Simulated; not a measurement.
Records of electronic-structure calculations.

### From HSE06 to G0W0: CdMoO4 (I4_1/a)

It takes space group I4_1/a (No. 88, tetragonal). Conventional cell: a = 5.156 Å, b = 5.156 Å, c = 11.196 Å, α = 90.00°, β = 90.00°, γ = 90.00°. Nearest to Cd lie 8 O at 2.40 to 2.41 Å. Nearest to Mo lie 4 O at 1.78 Å. Nearest to O lie 1 Mo at 1.78 Å and 2 Cd at 2.40 to 2.41 Å. Farther neighbours and most contacts between anions are not listed.

* method: G0W0 on HSE06, plane waves, PAW (and 1 further level or step)
* program: unnamed code
* settings of one run: cutoff 420 eV, 4×4×4 k-mesh, default PAW, empty bands 816, screening cutoff 180 eV, screening contour deformation, QP bands (v4, c4)
* cost: 2 runs, 4.9 min in all on 1 × NVIDIA H100 80GB HBM3 (shared by 6 runs) with 3 threads of AMD EPYC 7R13 (Zen 3), shared host (the runs of this entry)
* notes: In doubt: masses and optical values from hybrid runs of this build are listed as unsure (in some of the runs), which bears on the screening that GW takes from such a start. Geometry: measured cell, ions relaxed with LDA. Limits: d shell near the gap, gap tends to lie low; no spin-orbit coupling.
* HSE06 gap over mesh and listed points: 3.835 eV, from k = (0.000, 0.000, 0.100) to k = (0.250, 0.250, -0.250)
* G0W0@HSE06 gap over 12 of 14 irreducible mesh points: 4.428 eV, from k = Γ to k = (0.250, 0.250, -0.250)
* GW settings: 4×4×4 mesh, 816 empty bands, screening to 180 eV
* known limits: finite bands, screening cutoff and k mesh; no spin-orbit coupling in G0W0; d shells not analysed

Over 12 of 14 irreducible mesh points the G0W0 gap is 4.428 eV, from k = Γ to k = (0.250, 0.250, -0.250). The HSE06 gap of this run on the mesh is 3.844 eV. The two states that bound the G0W0 gap lie that far apart at the start, so the correction of the gap is 4.428 − 3.844 = +0.584 eV. The valence state moves by 7.829 − 7.797 = +0.032 eV and the conduction state by 12.257 − 11.641 = +0.616 eV, on the run's own scale; how far single levels stand from their limit in bands is not shown.

[Runs of the session that timed out or met a known fault of the program may be left out.]

[Cells called generated may have been cut or substituted from an entry of the Crystallography Open Database or the Materials Project.]

[Hosts, paths, dates, database ids (printed as entryN), source tags and the programs' standing remarks are cut or masked in the printed files.]
